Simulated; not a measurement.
# BiBrO (P4/nmm): the host for defect calculations

Aim: the runs on the perfect crystal BiBrO (P4/nmm) that a defect calculation needs first.

Method: plane-wave PAW DFT, r2SCAN; relaxation of the host's cell and atoms, in the first sound run; inputs show where later runs differ.

Report form: the programs' logs are mostly left out.

### Step 1. The starting structure

It takes space group P4/nmm (No. 129, tetragonal). The conventional cell has a = 3.928 Å, b = 3.928 Å, c = 8.394 Å, α = 90.00°, β = 90.00°, γ = 90.00°. Nearest to Bi lie 4 O at 2.33 Å and 4 Br at 3.19 Å. Nearest to Br lie 4 Bi at 3.19 Å. Nearest to O lie 4 Bi at 2.33 Å. Farther neighbours and most contacts between anions are not listed.

### Step 2. Host cell relaxation

Lattice and positions are set free, within the symmetry that the program keeps.

cell/input.yaml

```yaml
crystal:
  lattice:
    - [3.9278272, 0.0, 0.0]
    - [0.0, 3.9278272, 0.0]
    - [0.0, 0.0, 8.3943191]
  atoms:
    - { symbol: Bi, position: [0.0, 0.5, 0.85144309] }
    - { symbol: Bi, position: [0.5, 0.0, 0.14855691] }
    - { symbol: Br, position: [0.5, 0.0, 0.6652874] }
    - { symbol: Br, position: [0.0, 0.5, 0.3347126] }
    - { symbol: O, position: [0.0, 0.0, 0.0] }
    - { symbol: O, position: [0.5, 0.5, 0.0] }
basis:
  ecutwfc: 500
  xc_grid: 2
hamiltonian:
  xc: r2scan
kpoints:
  mp_grid: { grid: [7, 7, 4] }
scf:
  occupations: { method: fixed }
  max_iter: 100
relax:
  f_tol: 0.005
  max_steps: 60
  cell: {}
output:
  forces: true
  stress: true
checkpoint:
  write: "../cell.run"
  compress: false
  write_wavefunctions: false
  write_every: 100000
```

Run with:

```
$ dft run input.yaml --threads 4 --pin off --max-ram 7536MiB --backend cpu --events-out ev --progress --plain --runs-dir out
```

Run time: 11 s. Hardware: 4 threads of Intel Xeon 6975P-C (Granite Rapids), shared host; peak memory 0.67 GiB.

The steps of the relaxation:

```
step  energy less that of the first step (eV)  largest force component (eV/Å)  pressure (GPa)  volume (Å³)
   1                                   0.0000                          0.0575            0.21       129.51
   2                                  -0.0006                          0.0813           -0.02       130.55
   3                                  -0.0016                          0.0116           -0.02       130.88
   4                                  -0.0019                          0.0129           -0.01       131.34
   5                                  -0.0018                          0.0037            0.00       131.63
  6*                                  -0.0024                          0.0036            0.00       131.63
```

Relaxation steps marked * repeat the geometry before them on a plane-wave basis chosen anew for their cell, so energy and pressure can jump there.

Forces are held to the 16 operations that the run works with; a distortion that breaks them can't arise in this run.

```csv
"conventional cell, symmetrised",before,after,change
a (Å),3.928,3.926,-0.1 %
b (Å),3.928,3.926,-0.1 %
c (Å),8.394,8.541,+1.7 %
volume (Å³/atom),21.58,21.94,+1.6 %
```

The atoms that moved most (Å, as changes of fractional coordinates times the final cell):

| atom | dx | dy | dz | length |
| --- | --- | --- | --- | --- |
| Br4 | 0.000 | 0.000 | -0.030 | 0.030 |
| Br3 | 0.000 | 0.000 | 0.030 | 0.030 |
| Bi2 | 0.000 | 0.000 | -0.022 | 0.022 |
| Bi1 | 0.000 | 0.000 | 0.022 | 0.022 |

The relaxed structure:

```xyz
6
Lattice="3.9258 0.0000 0.0000 0.0000 3.9258 0.0000 0.0000 0.0000 8.5405" Properties=species:S:1:pos:R:3 pbc="T T T"
Bi    0.0000    1.9629    7.2939
Bi    1.9629    0.0000    1.2466
Br    1.9629    0.0000    5.7123
Br    0.0000    1.9629    2.8283
O     0.0000    0.0000    0.0000
O     1.9629    1.9629    0.0000
```

This step gave:

| Quantity | Value |
| --- | --- |
| pressure | -9.75e-4 GPa |

The relaxation ends with a largest force component of 0.0036 eV/Å and a pressure of 0.00 GPa.

### Step 3. Primitive cell on a dense mesh

A dense mesh gives the host's converged energy, against which the supercell's sampling is tested.

This step: plane-wave PAW DFT, r2SCAN; single point of the host's primitive cell on a dense mesh.

dense/input.yaml

```yaml
crystal:
  lattice:
    - [3.9257908068, 0.0, 0.0]
    - [0.0, 3.9257908068, 0.0]
    - [0.0, 0.0, 8.5405476418]
  atoms:
    - { symbol: Bi, position: [0.0, 0.5, 0.8540322495] }
    - { symbol: Bi, position: [0.5, 0.0, 0.1459677505] }
    - { symbol: Br, position: [0.5, 0.0, 0.6688430223] }
    - { symbol: Br, position: [0.0, 0.5, 0.3311569777] }
    - { symbol: O, position: [0.0, 0.0, 0.0] }
    - { symbol: O, position: [0.5, 0.5, 0.0] }
basis:
  ecutwfc: 500
  xc_grid: 2
hamiltonian:
  xc: r2scan
kpoints:
  mp_grid: { grid: [7, 7, 4] }
scf:
  occupations: { method: fermi_dirac, width: 0.01 }
  max_iter: 80
```

The job ended after 1.6 s (4 threads; peak memory 0.63 GiB; 5.6 s of CPU time).

### Step 4. Self-consistent run

This step: plane-wave PAW DFT, r2SCAN; single point of the defect-free supercell, a test of its k-points.

System of this step: BiBrO (P4/nmm). The cell holds 48 atoms: 16 Bi, 16 Br and 16 O. Its edges and angles: a = 11.104 Å, b = 11.104 Å, c = 8.541 Å, α = 90.0°, β = 90.0°, γ = 90.0°.

pristine.sampling/input.yaml

```yaml
crystal:
  lattice:
    - [7.8515816136, 7.8515816136, 0.0]
    - [-7.8515816136, 7.8515816136, 0.0]
    - [0.0, 0.0, 8.5405476418]
  atoms:
    - { symbol: Bi, position: [0.125, 0.125, 0.8540322495] }
    - { symbol: Bi, position: [0.375, 0.375, 0.8540322495] }
    - { symbol: Bi, position: [0.125, 0.375, 0.1459677505] }
    - { symbol: Bi, position: [0.375, 0.125, 0.1459677505] }
    - { symbol: Br, position: [0.125, 0.375, 0.6688430223] }
    - { symbol: Br, position: [0.375, 0.125, 0.6688430223] }
    - { symbol: Br, position: [0.125, 0.125, 0.3311569777] }
    - { symbol: Br, position: [0.375, 0.375, 0.3311569777] }
[... 36 atom lines left out ...]
    - { symbol: O, position: [0.5, 0.5, 0.0] }
    - { symbol: O, position: [0.75, 0.75, 0.0] }
    - { symbol: O, position: [0.5, 0.75, 0.0] }
    - { symbol: O, position: [0.75, 0.5, 0.0] }
basis:
  ecutwfc: 500
  xc_grid: 2
hamiltonian:
  xc: r2scan
kpoints:
  mp_grid: { grid: [1, 1, 1] }
scf:
  occupations: { method: fermi_dirac, width: 0.01 }
  max_iter: 80
```

Elapsed: 3.6 s, on 4 threads; peak memory 1.6 GiB.

Numbers from this step:

- energy over dense mesh: 0.02841 eV/atom

### Step 5. Defect free supercell relaxed from its symmetric sites

This cell, the one that will hold the defects, is built from the relaxed host. Its coarser k-points can move the atoms a little, so it is relaxed from the symmetric sites, as the reference for the test of stability.

This step: plane-wave PAW DFT, r2SCAN; relaxation of the defect-free supercell from its symmetric sites.

pristine.symmetric/input.yaml, as its differences from pristine.sampling/input.yaml of step 4:

```diff
@@ -64 +64,12 @@
   max_iter: 80
+output:
+  forces: true
+relax:
+  f_tol: 0.01
+  max_steps: 60
+  escape_saddle: false
+checkpoint:
+  write: "../pristine.symmetric.run"
+  compress: false
+  write_wavefunctions: false
+  write_every: 100000
```

It took 14 s on 4 threads; peak memory 1.6 GiB; 52 s of CPU time.

Step by step:

```csv
step,energy less that of the first step (eV),largest force component (eV/Å)
1,0.0000,0.0972
2,-0.0027,0.1335
3,-0.0147,0.0012
4,-0.0147,0.0012
```

Forces are held to the 128 operations that the run works with; a distortion that breaks them can't arise in this run.

The atoms that moved most (Å):

```csv
atom,dx,dy,dz,length
Br7,0.000,0.000,0.019,0.019
Br8,0.000,0.000,0.019,0.019
Br19,0.000,0.000,0.019,0.019
Br20,0.000,0.000,0.019,0.019
Br31,0.000,0.000,0.019,0.019
Br32,0.000,0.000,0.019,0.019
Br44,0.000,0.000,0.019,0.019
Br43,0.000,0.000,0.019,0.019
```

The relaxation ends 0.3 meV an atom lower, with a largest force component of 0.0012 eV/Å.

### Step 6. Defect free supercell relaxed from displaced atoms

This step: plane-wave PAW DFT, r2SCAN; relaxation of the defect-free supercell from random displacements, a test of the host's stability.

pristine.rattled/input.yaml, as its differences from pristine.symmetric/input.yaml of step 5:

```diff
@@ -68,6 +68,6 @@
   f_tol: 0.01
-  max_steps: 60
-  escape_saddle: false
+  max_steps: 120
+  random_displacement: { amplitude: 0.08, seed: 57 }
 checkpoint:
-  write: "../pristine.symmetric.run"
+  write: "../pristine.rattled.run"
   compress: false
```

It took 22 s on 4 threads; peak memory 1.7 GiB; 84 s of CPU time.

Relaxation path:

```csv
step,energy less that of the first step (eV),largest force component (eV/Å)
1,0.0000,1.4329
2,-0.2407,1.3844
3,-1.0847,0.0746
4,-1.0915,0.0050
5,-1.0915,0.0050
```

The atoms that moved most (Å, from the sites as typed, ahead of the random displacement, the mean shift of all atoms taken out):

```csv
atom,dx,dy,dz,length
Br41,0.002,0.000,-0.020,0.020
Br32,0.001,0.002,0.020,0.020
Br31,0.000,0.000,0.019,0.019
Br6,0.002,0.001,-0.019,0.019
Br7,0.000,0.000,0.019,0.019
Br18,0.001,0.001,-0.019,0.019
Br20,0.001,-0.001,0.019,0.019
Br43,0.000,-0.001,0.019,0.019
```

The relaxation ends 23 meV an atom lower than the displaced start, with a largest force component of 0.0050 eV/Å.

### Step 7. Results

```json
{"primitive cell vectors, lengths": "3.926, 3.926, 8.541 Å", "supercell relaxed in its symmetry less the displaced and relaxed one": "0.000 eV", "energy an atom at the zone centre alone less that on the dense mesh": "0.028 eV"}
```

In words: Step 2: First to last step the energy falls by 0.002 eV, across changes of basis; the largest move, 0.030 Å, is that of Br4 and 1 other atom alike. Step 5: From the first step to the last the energy fell by 0.015 eV, and the largest move was 0.019 Å (Br7 and 15 other atoms alike). Step 6: The energy fell by 1.091 eV from the randomly displaced start; against the sites as typed, Br41 ends farthest off, by 0.02 Å, once the mean shift is taken out. The displaced cell ends within 0.01 eV of the symmetric one relaxed in its symmetry, so no lower structure shows in this supercell. All at zero temperature.

[Logs are printed without paths, hosts, clocks, repeated set-up lines and the standing remarks that a program may print on its own settings, such as how far it seeks lower states.]

[Hosts, paths, dates, database ids (printed as entryN), source tags and the programs' standing remarks are cut or masked in the printed files.]

[Runs of the host that timed out are not shown.]

[For some hosts the program warned that the k-mesh of the response run may be too coarse for force constants and the static dielectric constant; such warnings are not always shown.]

[The program warned that the k-mesh of a response run behind this text may be too coarse: force constants, and the static dielectric constant and all else formed from them, are not shown converged.]
